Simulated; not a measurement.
**Angle-resolved view of the (111) face of fcc Pd (9-atom slab)**

How far below the vacuum do the levels of the (111) face of fcc Pd (9-atom slab) lie, and where along the normal do they sit? Spin–orbit coupling is left out of the bands unless a step names it.

Calculated with an electronic-structure code; DFT, PBEsol, plane-wave PAW, default files, scalar-relativistic.

## (1) The structure

The cell holds 9 atoms: 9 Pd. Its edges and angles: a = 2.753 Å, b = 2.753 Å, c = 30.981 Å, α = 90.0°, β = 90.0°, γ = 60.0°. It derives from Pd. How the cell was made: stoichiometric; both faces alike. Regions: L1, 1 atom (1 Pd); L2, 1 atom (1 Pd); L3, 1 atom (1 Pd); mid, 1 atom (1 Pd); rest, 5 atoms (5 Pd). Vacuum lies along c.

## (2) Relaxation

The cut or typed positions aren't at rest, and spectra shift with geometry, so the relaxation comes first. 3 atoms are held to stand for the bulk.

input.yaml

```yaml
crystal:
  lattice:
    - [2.7527666992, 0.0, 0.0]
    - [1.3763833496, 2.3839658922, 0.0]
    - [0.0, 0.0, 30.9809967836]
  atoms:
    - { symbol: Pd, position: [0.0, 0.0, 0.790193968] }
    - { symbol: Pd, position: [0.333333333, 0.333333333, 0.717645476] }
    - { symbol: Pd, position: [0.666666667, 0.666666667, 0.645096984] }
    - { symbol: Pd, position: [0.0, 0.0, 0.572548492] }
    - { symbol: Pd, position: [0.333333333, 0.333333333, 0.5] }
    - { symbol: Pd, position: [0.666666667, 0.666666667, 0.427451508] }
    - { symbol: Pd, position: [0.0, 0.0, 0.354903016] }
    - { symbol: Pd, position: [0.333333333, 0.333333333, 0.282354524] }
    - { symbol: Pd, position: [0.666666667, 0.666666667, 0.209806032] }
kpoints:
  mp_grid: { grid: [12, 12, 1] }
scf:
  occupations: { method: fermi_dirac, width: 0.05 }
  n_extra_bands: 9
hamiltonian:
  xc: pbesol
  pseudopotentials: { kind: paw }
output:
  forces: true
  write_potential: true
  volumetric_format: []
relax:
  f_tol: 0.03
  max_steps: 45
  constraints: [{ sites: [3, 4, 5] }]
```

Launch:

```
$ dft run input.yaml --threads 4 --pin off --max-ram 12288MiB --backend cpu --events-out ev --progress --plain --runs-dir out
```

Numbers of over 12 decimals in the logs are rounded to 6 here.

Output:

```text
scf.n_extra_bands = 9 over 81 filled bands (N_el = 162.0): the run solves 90 bands
Engine: dft, aarch64-unknown-linux-gnu
Pseudopotentials: kind: paw
Pseudopotential: Pd, paw, valence charge 18, recommended cutoff 420 eV (normal), Pd.paw
Functional definition: PBEsol
  exchange = pbesol_x
  correlation = pbesol_c
Crystal: 9 atoms, lattice volume = 203.313 Å³
Basis set: ecut = 420 eV, 3985 PW (Γ), exchange–correlation on 40×40×432 points (8 copies of the dense FFT grid, shifted against one another)
Bands: 90, of which v1, the nominal top of the filled ones, is band 81 counted from 1 (80 counted from 0)
Symmetry: 12 space group operations
Space group: P-3m1 (ITA 164), of the structure as read, at distance tolerance 5.9e-5 Å
k-points: 19 of 144
Non-local potential: Pd, projectors of the file, l = 0: 2, l = 1: 2, l = 2: 2, l = 3: 1
PAW form: soft (Blöchl's): semilocal exchange-correlation on the pseudo side does not see the compensation charge
PAW frozen core: Pd, regenerated for the run's functional, and the local potential with it (the file was generated under x = pbe(κ = 0.804, μ = 0.219515), c = pbe(β = 0.066725))
PAW one-centre angular grid: Pd, 590 points (default); XC on 64 Gauss nodes
Initial density: superposition of atomic densities (neutral atoms: chi_scale 0, normalization atom), corrected by the library's trained network
Initial wavefunctions: pseudopotential atomic-orbital guess
Functional: x = pbesol(κ = 0.804, μ = 0.123457), c = pbesol(β = 0.046)
SCF iter   1: F=—  HF=-62158.641808 eV  |F-HF|=—  |Δ(HF+E_count)|=         —  Δρ=2.29e-2  dr2=2.19e1  ethr=1.77e-3  ⟨swp⟩=6.3  Hψ=6181  notcnv=0
preconditioner: auto → LDOS  [metal: Δε(μ)=0.011 eV  Ē_g=5.179 eV  σ=0.050 eV  W_gap=0.06  n_scr=24 (ndim 8)  ℏωp=24.7 eV  f_vac=0.325  D(μ)=21.38/eV (n_scr^D=252)  β→1.0]
SCF iter   2: F=—  HF=-62158.574938 eV  |F-HF|=—  |Δ(HF+E_count)|=   6.69e-2  Δρ=1.36e-2  dr2=6.87e-1  ethr=1.77e-3  ⟨swp⟩=3.0  Hψ=3022  notcnv=0  defer=24
SCF iter   3: F=—  HF=-62158.499889 eV  |F-HF|=—  |Δ(HF+E_count)|=   7.50e-2  Δρ=3.42e-3  dr2=1.58e-1  ethr=4.24e-4  ⟨swp⟩=2.0  Hψ=2649  notcnv=0  defer=24
SCF iter   4: F=—  HF=-62158.499590 eV  |F-HF|=—  |Δ(HF+E_count)|=   2.99e-4  Δρ=1.29e-3  dr2=1.72e-2  ethr=9.76e-5  ⟨swp⟩=1.5  Hψ=1887  notcnv=0  defer=24
SCF iter   5: F=—  HF=-62158.499453 eV  |F-HF|=—  |Δ(HF+E_count)|=   1.37e-4  Δρ=8.84e-4  dr2=6.63e-3  ethr=1.06e-5  ⟨swp⟩=1.9  Hψ=2349  notcnv=0  defer=24
SCF iter   6: F=—  HF=-62158.499395 eV  |F-HF|=—  |Δ(HF+E_count)|=   5.82e-5  Δρ=3.28e-4  dr2=6.92e-4  ethr=4.10e-6  ⟨swp⟩=1.4  Hψ=1784  notcnv=0  defer=24
SCF iter   7: F=—  HF=-62158.499414 eV  |F-HF|=—  |Δ(HF+E_count)|=   1.85e-5  Δρ=1.15e-4  dr2=4.37e-5  ethr=4.27e-7  ⟨swp⟩=1.6  Hψ=1874  notcnv=0  defer=24
SCF iter   8: F=—  HF=-62158.499416 eV  |F-HF|=—  |Δ(HF+E_count)|=   2.25e-6  Δρ=6.70e-5  dr2=3.00e-5  ethr=1.39e-8  ⟨swp⟩=12.2  Hψ=16771  notcnv=0
SCF iter   9: F=-62158.499403 eV  HF=-62158.499417 eV  |F-HF|=1.43e-5  |Δ(HF+E_count)|=   1.08e-6  Δρ=6.62e-5  dr2=1.53e-5  ethr=1.39e-8  ⟨swp⟩=11.9  Hψ=16609  notcnv=0
SCF 1 converged in 9 iterations: F = -62158.499403 eV  dr2 = 1.53e-5
  Residual-converged pass: ⟨swp⟩=1.1  Hψ=1788  notcnv=0  max |occ|·‖R‖ = 7.1e-9 eV (tolerance 1.0e-8 eV)  dr2=1.53e-5  dr2_onsite=4.31e-7  max |Δocc| = 1.1e-10
  greatest PAW one-centre occupation: 0.999 electrons in one spin orbital (limit 2), on the Pd atom at site 8 (counted from 0), in its partial waves of l = 0
relax step   1: F+E_penalty+E_count = -62158.49940279 eV  Δ(F+E_penalty+E_count) = +0.000e0 eV  max|allowed force component| = 8.388e-2 eV/Å  Δτ_max = 0.0000 Å  (9 SCF iters, dr2 threshold 2.25e-5 eV, accepted)
Initial density: handed on by an earlier stage of this run
Initial wavefunctions: those handed on with the density
iter 1 solved again at ethr=6.57e-4 eV; its pass at ethr=3.10e-3 eV (dr2=1.06e0 eV) is discarded
SCF iter   1: F=—  HF=-62158.570159 eV  |F-HF|=—  |Δ(HF+E_count)|=         —  Δρ=1.22e-2  dr2=9.16e-1  ethr=6.57e-4  ⟨swp⟩=1.1  Hψ=5894  notcnv=0  defer=24
preconditioner: auto → LDOS  [metal: Δε(μ)=0.003 eV  Ē_g=5.218 eV  σ=0.050 eV  W_gap=0.01  n_scr=24 (ndim 8)  ℏωp=24.7 eV  f_vac=0.330  D(μ)=21.31/eV (n_scr^D=252)  β→1.0]
SCF iter   2: F=—  HF=-62158.557129 eV  |F-HF|=—  |Δ(HF+E_count)|=   1.30e-2  Δρ=7.87e-3  dr2=3.92e-1  ethr=5.65e-4  ⟨swp⟩=2.2  Hψ=2618  notcnv=0  defer=24
SCF iter   3: F=—  HF=-62158.513511 eV  |F-HF|=—  |Δ(HF+E_count)|=   4.36e-2  Δρ=3.36e-3  dr2=5.18e-2  ethr=2.42e-4  ⟨swp⟩=2.3  Hψ=2660  notcnv=0  defer=24
SCF iter   4: F=—  HF=-62158.507630 eV  |F-HF|=—  |Δ(HF+E_count)|=   5.88e-3  Δρ=8.00e-4  dr2=2.25e-3  ethr=3.20e-5  ⟨swp⟩=2.4  Hψ=2736  notcnv=0  defer=24
SCF iter   5: F=—  HF=-62158.507359 eV  |F-HF|=—  |Δ(HF+E_count)|=   2.71e-4  Δρ=2.20e-4  dr2=4.00e-4  ethr=1.39e-6  ⟨swp⟩=2.1  Hψ=2590  notcnv=0  defer=24
SCF iter   6: F=—  HF=-62158.507359 eV  |F-HF|=—  |Δ(HF+E_count)|=   5.62e-7  Δρ=1.55e-4  dr2=2.18e-4  ethr=2.47e-7  ⟨swp⟩=1.9  Hψ=2158  notcnv=0  defer=24
SCF iter   7: F=—  HF=-62158.507347 eV  |F-HF|=—  |Δ(HF+E_count)|=   1.26e-5  Δρ=9.95e-5  dr2=7.19e-5  ethr=1.35e-7  ⟨swp⟩=1.8  Hψ=2174  notcnv=0  defer=24
SCF iter   8: F=—  HF=-62158.507667 eV  |F-HF|=—  |Δ(HF+E_count)|=   3.20e-4  Δρ=2.54e-5  dr2=3.58e-6  ethr=4.44e-8  ⟨swp⟩=1.7  Hψ=1994  notcnv=0  defer=24
SCF iter   9: F=—  HF=-62158.507668 eV  |F-HF|=—  |Δ(HF+E_count)|=   9.81e-7  Δρ=1.24e-5  dr2=7.18e-7  ethr=2.21e-9  ⟨swp⟩=2.1  Hψ=2519  notcnv=0  defer=24
SCF iter  10: F=—  HF=-62158.507668 eV  |F-HF|=—  |Δ(HF+E_count)|=   4.65e-7  Δρ=7.15e-6  dr2=3.31e-7  ethr=4.43e-10  ⟨swp⟩=1.6  Hψ=1928  notcnv=0  defer=24
SCF iter  11: F=-62158.507668 eV  HF=-62158.507668 eV  |F-HF|=4.83e-8  |Δ(HF+E_count)|=   1.01e-7  Δρ=3.19e-6  dr2=6.30e-8  ethr=6.17e-11  ⟨swp⟩=8.8  Hψ=12824  notcnv=0
SCF 2 converged in 11 iterations: F = -62158.507668 eV  dr2 = 6.30e-8
relax step   2: F+E_penalty+E_count = -62158.50766840 eV  Δ(F+E_penalty+E_count) = -8.266e-3 eV  max|allowed force component| = 3.568e-2 eV/Å  Δτ_max = 0.0929 Å  (11 SCF iters, accepted)
SCF iter   1: F=—  HF=-62158.511616 eV  |F-HF|=—  |Δ(HF+E_count)|=         —  Δρ=2.66e-3  dr2=2.02e-2  ethr=3.21e-4  ⟨swp⟩=3.4  Hψ=3161  notcnv=0  defer=24
preconditioner: auto → LDOS  [metal: Δε(μ)=0.010 eV  Ē_g=5.265 eV  σ=0.050 eV  W_gap=0.05  n_scr=24 (ndim 8)  ℏωp=24.7 eV  f_vac=0.330  D(μ)=21.57/eV (n_scr^D=252)  β→1.0]
SCF iter   2: F=—  HF=-62158.511230 eV  |F-HF|=—  |Δ(HF+E_count)|=   3.87e-4  Δρ=1.82e-3  dr2=2.04e-2  ethr=1.25e-5  ⟨swp⟩=2.7  Hψ=3242  notcnv=0  defer=24
SCF iter   3: F=—  HF=-62158.508564 eV  |F-HF|=—  |Δ(HF+E_count)|=   2.67e-3  Δρ=6.26e-4  dr2=1.43e-3  ethr=1.25e-5  ⟨swp⟩=2.0  Hψ=2646  notcnv=0  defer=24
SCF iter   4: F=—  HF=-62158.508418 eV  |F-HF|=—  |Δ(HF+E_count)|=   1.46e-4  Δρ=2.74e-4  dr2=3.64e-4  ethr=8.85e-7  ⟨swp⟩=3.0  Hψ=3210  notcnv=0  defer=24
SCF iter   5: F=—  HF=-62158.508358 eV  |F-HF|=—  |Δ(HF+E_count)|=   5.99e-5  Δρ=9.76e-5  dr2=6.51e-5  ethr=2.25e-7  ⟨swp⟩=2.0  Hψ=2354  notcnv=0  defer=24
SCF iter   6: F=—  HF=-62158.508677 eV  |F-HF|=—  |Δ(HF+E_count)|=   3.19e-4  Δρ=3.96e-5  dr2=1.44e-5  ethr=4.02e-8  ⟨swp⟩=2.0  Hψ=2494  notcnv=0  defer=24
SCF iter   7: F=—  HF=-62158.508677 eV  |F-HF|=—  |Δ(HF+E_count)|=   3.14e-7  Δρ=2.63e-5  dr2=5.15e-6  ethr=8.87e-9  ⟨swp⟩=1.4  Hψ=1829  notcnv=0  defer=24
SCF iter   8: F=—  HF=-62158.508677 eV  |F-HF|=—  |Δ(HF+E_count)|=   1.98e-8  Δρ=8.46e-6  dr2=3.16e-7  ethr=3.18e-9  ⟨swp⟩=1.9  Hψ=2262  notcnv=0  defer=24
SCF iter   9: F=-62158.508677 eV  HF=-62158.508677 eV  |F-HF|=6.01e-8  |Δ(HF+E_count)|=   1.99e-8  Δρ=3.78e-6  dr2=3.54e-8  ethr=6.17e-11  ⟨swp⟩=10.3  Hψ=12898  notcnv=0
SCF 3 converged in 9 iterations: F = -62158.508677 eV  dr2 = 3.54e-8
relax step   3: F+E_penalty+E_count = -62158.50867663 eV  Δ(F+E_penalty+E_count) = -1.008e-3 eV  max|allowed force component| = 1.654e-3 eV/Å  Δτ_max = 0.0228 Å  (9 SCF iters, accepted)
NSCF: frozen V_eff on 19 k-points
the band table was solved once a step of the walk had ended and its energy, with any forces and stress, was formed, with the checks that follow a solve (7142 applications of the Hamiltonian). They found nothing against the state; the energy, forces and stress were not computed again (output.eigenvalues in the input reference)
WARN: The output density's exchange-correlation potential varies sharply where the density is thin. Do not read a vacuum level from v_tot or v_xc, or from such a field of the output density. On a cell that repeats whose density bears no net charge and no dipole along the vacuum's axis use v_es (v_loc + v_h of the components); under efield.dipole_correction with no amplitude use v_es + v_field, which holds any externa [...]
SCF converged after 9 iterations
Free energy (F): -62158.508677 eV
Harris-Foulkes:  -62158.508677 eV  (|F-HF|=6.01e-8)
Internal energy: -62158.333199 eV  (E = F + TS)
E sigma→0 (E₀):  -62158.420938 eV
Entropy (-TS):   -0.175478 eV (-19.498 meV/atom)
Fermi energy:    10.980539 eV
--- Per-component energies (eV) ---
  E_band       = -2646.010253
  E_kinetic    = 4619.319123
  E_local      = -250814.592496  (includes V_loc(G=0)·N_el)
  E_nonlocal   = 1974.001217
  E_hartree    = 123219.763168
  E_xc         = -1506.999705
  E_vxc        = -1897.636748  (∫ρ·V_xc dr)
  E_paw        = -33163.571607  (= ΣΔE_a)
  E_vpaw       = -2966.575283  (= ΣTr[D̂ρ^β])
  E_aug_tail   = 0.002039  (compensation charges beyond the density's cutoff)
  E_ewald      = 93511.022346
  E_core_change = 2.722717  (= ΣΔE_core)
  E_smearing   = -0.175478  (= −TS)
  E_closure    = 0.000000  (closes the sum)
  Σ components = -62158.508677   (vs F -62158.508677, Δ=0.00e0)
--- Forces (eV/Å), atoms counted from 1 ---
  atom   1  Pd     0.00000000     0.00000000    -0.00063975
  atom   2  Pd     0.00000000     0.00000000     0.00165397
  atom   3  Pd    -0.00000000    -0.00000000    -0.00030316
  atom   4  Pd     0.00000000    -0.00000000    -0.10994299
  atom   5  Pd     0.00000000     0.00000000     0.00000000
  atom   6  Pd     0.00000000     0.00000000     0.10994299
  atom   7  Pd     0.00000000     0.00000000     0.00030316
  atom   8  Pd     0.00000000    -0.00000000    -0.00165397
  atom   9  Pd     0.00000000    -0.00000000     0.00063975
  max |Σ_I F_I| component: 1.08e-18 eV/Å
--- Band table (eV; the first three rows and the last of 19) ---
  k-point 0: bands = [... 77 lower, 9.8838, 10.0665, 10.0665, 10.3563, 10.3563, 10.6399, 10.6399, 10.8646, ... 5 higher]
  k-point 1: bands = [... 77 lower, 9.9029, 10.0088, 10.0862, 10.2059, 10.3337, 10.3659, 10.6192, 10.6483, ... 5 higher]
  k-point 2: bands = [... 77 lower, 9.7919, 9.9695, 10.0703, 10.1319, 10.3846, 10.5807, 10.6651, 10.9000, ... 5 higher]
  k-point 18: bands = [... 77 lower, 10.7497, 10.8220, 10.8220, 10.8510, 16.9624, 16.9782, 16.9782, 17.1645, ... 5 higher]
--- Relaxed structure (3 steps of the walk, 3 accepted, 0 SCFs on fresh bases) ---
  F+E_penalty+E_count = -62158.50867663 eV   max|allowed force component| = 1.654e-3 eV/Å
  atoms:
    - { symbol: Pd, position: [5.439716930055656e-19, -1.087943386011131e-18, 0.787932] }
    - { symbol: Pd, position: [0.333333, 0.333333, 0.715875] }
    - { symbol: Pd, position: [0.666667, 0.666667, 0.644277] }
    - { symbol: Pd, position: [0.0, 0.0, 0.572548492] }
    - { symbol: Pd, position: [0.333333, 0.333333, 0.5] }
    - { symbol: Pd, position: [0.666667, 0.666667, 0.427451508] }
    - { symbol: Pd, position: [-1.9720750671359524e-19, 3.944150134271905e-19, 0.355723] }
    - { symbol: Pd, position: [0.333333, 0.333333, 0.284125] }
    - { symbol: Pd, position: [0.666667, 0.666667, 0.212068] }
```

Elapsed: 15 s, on 4 threads of Arm Neoverse V2, shared host; peak memory 0.8 GiB; 58 s of CPU time.

The steps of the relaxation:

| step | energy less that of the first step (eV) | largest force component (eV/Å) |
| --- | --- | --- |
| 1 | 0.0000 | 0.0839 |
| 2 | -0.0083 | 0.0357 |
| 3 | -0.0093 | 0.0017 |

Forces are held to the 12 operations that the run works with; a distortion that breaks them can't arise in this run.

The atoms that moved most (Å):

| atom | dx | dy | dz | length |
| --- | --- | --- | --- | --- |
| Pd1 | 0.000 | 0.000 | -0.070 | 0.070 |
| Pd9 | 0.000 | 0.000 | 0.070 | 0.070 |
| Pd8 | 0.000 | 0.000 | 0.055 | 0.055 |
| Pd2 | 0.000 | 0.000 | -0.055 | 0.055 |
| Pd3 | 0.000 | 0.000 | -0.025 | 0.025 |
| Pd7 | 0.000 | 0.000 | 0.025 | 0.025 |

Numbers from this step:

- free energy: -62158.5087 eV
- energy at zero smearing: -62158.4209 eV
- smearing term TS: 0.1755 eV
- Fermi energy: 10.98 eV
- symmetry operations: 12
- work function, upper face: 5.352 eV
- work function, lower face: 5.352 eV

The relaxation ends 1.0 meV an atom lower, with a largest force component of 0.0017 eV/Å on the free atoms.

## (3) Bands by layer

The main run: bands along the zone's path, each state's share in the top and middle regions, the DOS and the planar potential.

input.yaml

```yaml
crystal:
  lattice:
    - [2.7527666992, 0.0, 0.0]
    - [1.3763833496, 2.3839658922, 0.0]
    - [0.0, 0.0, 30.9809967836]
  atoms:
    - { symbol: Pd, position: [0.0, 0.0, 0.787931815] }
    - { symbol: Pd, position: [0.3333333333, 0.3333333333, 0.7158745252] }
    - { symbol: Pd, position: [0.6666666667, 0.6666666667, 0.6442768797] }
    - { symbol: Pd, position: [0.0, 0.0, 0.572548492] }
    - { symbol: Pd, position: [0.3333333333, 0.3333333333, 0.5] }
    - { symbol: Pd, position: [0.6666666667, 0.6666666667, 0.427451508] }
    - { symbol: Pd, position: [0.0, 0.0, 0.3557231203] }
    - { symbol: Pd, position: [0.3333333333, 0.3333333333, 0.2841254748] }
    - { symbol: Pd, position: [0.6666666667, 0.6666666667, 0.212068185] }
kpoints:
  mp_grid: { grid: [18, 18, 1] }
scf:
  occupations: { method: fermi_dirac, width: 0.05 }
  n_extra_bands: 9
hamiltonian:
  xc: pbesol
  pseudopotentials: { kind: paw }
output:
  forces: true
  write_potential: true
  volumetric_format: []
  efg: { contact_densities: true }
  dos:
    projected: true
    de: 0.05
    e_range: [-30, 12]
    method: { smearing: { sigma: 0.15, scheme: gaussian } }
  eigenstates:
    kpoints:
      - [-0.33333333, 0.33333333, 0.0]
      - [-0.36666667, 0.31666667, 0.0]
      - [-0.4, 0.3, 0.0]
      - [-0.43333333, 0.28333333, 0.0]
      - [-0.46666667, 0.26666667, 0.0]
      - [0.5, 0.25, 0.0]
      # [... 40 more points ...]
      - [-0.36666667, 0.26666667, 0.0]
      - [-0.35, 0.3, 0.0]
    e_range: [-8.0, 4.0]
    unfold:
      supercell_matrix: [[1, 0, 0], [0, 1, 0], [0, 0, 1]]
      layers:
        axis: 3
        edges: [0.082957, 0.319924, 0.392143, 0.607857, 0.680075, 0.917042]
```

Output:

```text
[...]
Pd: output.efg is read without spin–orbit coupling, which moves field gradients at and beside such atoms by some per cent and up to a factor of two; PAW files take it under magnetization.noncollinear and magnetization.spin_orbit
[...]
Crystal: 9 atoms, lattice volume = 203.313 Å³
Basis set: ecut = 420 eV, 3985 PW (Γ), exchange–correlation on 40×40×432 points (8 copies of the dense FFT grid, shifted against one another)
Bands: 90, of which v1, the nominal top of the filled ones, is band 81 counted from 1 (80 counted from 0)
Symmetry: 12 space group operations
[...]
k-points: 37 of 324
[...]
SCF iter   1: F=—  HF=-62158.644775 eV  |F-HF|=—  |Δ(HF+E_count)|=         —  Δρ=2.22e-2  dr2=2.04e1  ethr=1.77e-3  ⟨swp⟩=6.4  Hψ=12074  notcnv=0
[...]
SCF iter  12: F=-62158.508085 eV  HF=-62158.508085 eV  |F-HF|=3.06e-8  |Δ(HF+E_count)|=   6.51e-9  Δρ=2.49e-6  dr2=4.48e-8  ethr=6.17e-11  ⟨swp⟩=13.5  Hψ=25230  notcnv=0
SCF 1 converged in 12 iterations: F = -62158.508085 eV  dr2 = 4.48e-8
[...]
NSCF: frozen V_eff on 48 k-points
[...]
SCF converged after 12 iterations
Free energy (F): -62158.508085 eV
[...]
Internal energy: -62158.335895 eV  (E = F + TS)
E sigma→0 (E₀):  -62158.421990 eV
Entropy (-TS):   -0.172190 eV (-19.132 meV/atom)
Fermi energy:    10.972513 eV
[...]
--- Forces (eV/Å), atoms counted from 1 ---
  atom   1  Pd    -0.00000000     0.00000000     0.01287217
  atom   2  Pd     0.00000000     0.00000000    -0.00260937
  atom   3  Pd    -0.00000000    -0.00000000     0.00348246
  atom   4  Pd    -0.00000000    -0.00000000    -0.11993768
  atom   5  Pd    -0.00000000     0.00000000     0.00000000
  atom   6  Pd    -0.00000000     0.00000000     0.11993768
  atom   7  Pd     0.00000000     0.00000000    -0.00348246
  atom   8  Pd     0.00000000    -0.00000000     0.00260937
  atom   9  Pd     0.00000000    -0.00000000    -0.01287217
  max |Σ_I F_I| component: 1.39e-17 eV/Å
--- PAW observables at the nuclei: V_zz in 10²¹ V/m², potentials from the cell's mean, atoms counted from 1 ---
  atom   1  Pd V_zz =    -3.646949   η = 0.0000   by run symmetry: allowed
            electrostatic potential = -7246.563009 V   contact ρ = 864345.120284 e/Å³
  atom   2  Pd V_zz =    -0.127214   η = 0.0000   by run symmetry: allowed
            electrostatic potential = -7246.237414 V   contact ρ = 864347.966243 e/Å³
  atom   3  Pd V_zz =    +0.235918   η = 0.0000   by run symmetry: allowed
            electrostatic potential = -7246.200908 V   contact ρ = 864349.980015 e/Å³
  atom   4  Pd V_zz =    +0.145539   η = 0.0000   by run symmetry: allowed
            electrostatic potential = -7246.224557 V   contact ρ = 864349.539794 e/Å³
  atom   5  Pd V_zz =    +0.246359   η = 0.0000   by run symmetry: allowed
            electrostatic potential = -7246.227775 V   contact ρ = 864348.747677 e/Å³
  atom   6  Pd V_zz =    +0.145539   η = 0.0000   by run symmetry: allowed
            electrostatic potential = -7246.224557 V   contact ρ = 864349.539794 e/Å³
  atom   7  Pd V_zz =    +0.235918   η = 0.0000   by run symmetry: allowed
            electrostatic potential = -7246.200908 V   contact ρ = 864349.980015 e/Å³
  atom   8  Pd V_zz =    -0.127214   η = 0.0000   by run symmetry: allowed
            electrostatic potential = -7246.237414 V   contact ρ = 864347.966243 e/Å³
  atom   9  Pd V_zz =    -3.646949   η = 0.0000   by run symmetry: allowed
            electrostatic potential = -7246.563009 V   contact ρ = 864345.120284 e/Å³
--- Band table (eV; the first three rows and the last of 37) ---
  k-point 0: bands = [... 77 lower, 9.8763, 10.0550, 10.0550, 10.3462, 10.3462, 10.6282, 10.6282, 10.8545, ... 5 higher]
  k-point 1: bands = [... 77 lower, 9.9136, 10.0641, 10.0751, 10.2466, 10.3507, 10.4634, 10.6041, 10.6321, ... 5 higher]
  k-point 2: bands = [... 77 lower, 9.9138, 9.9348, 10.0628, 10.0873, 10.3131, 10.3617, 10.6420, 10.7993, ... 5 higher]
  k-point 36: bands = [... 77 lower, 10.7386, 10.8107, 10.8107, 10.8385, 16.9454, 16.9609, 16.9609, 17.1486, ... 5 higher]
```

It took 22 s on 4 threads; peak memory 1.1 GiB; 86 s of CPU time.

In the SCF lines HF is the Harris–Foulkes energy and dr2 the Hartree energy of the density residual, in eV; the loop may stop once dr2 is under the threshold and the program's other checks hold. Hψ counts applications of the Hamiltonian.

This step gave:

- free energy: -62158.5081 eV
- energy at zero smearing: -62158.4220 eV
- smearing term TS: 0.1722 eV
- Fermi energy: 10.97 eV
- zero of energy: Fermi level
- share of occupied states in no projected shell: 0.0648 of the occupied states in the window
- DOS at the Fermi level: 20.67 states/eV/cell
- work function, upper face: 5.392 eV
- work function, lower face: 5.392 eV

(Part 1 of 2 ends here.)

[Logs are printed without paths, hosts, clocks, repeated set-up lines and the standing remarks that a program may print on its own settings, such as how far it seeks lower states.]

[Hosts, paths, dates, database ids (printed as entryN), source tags and the programs' standing remarks are cut or masked in the printed files.]

[Maps of the electrostatic potential energy from the program leave out the sawtooth potential of an applied field or a dipole correction, so their vacuum need not be flat; work functions include it.]
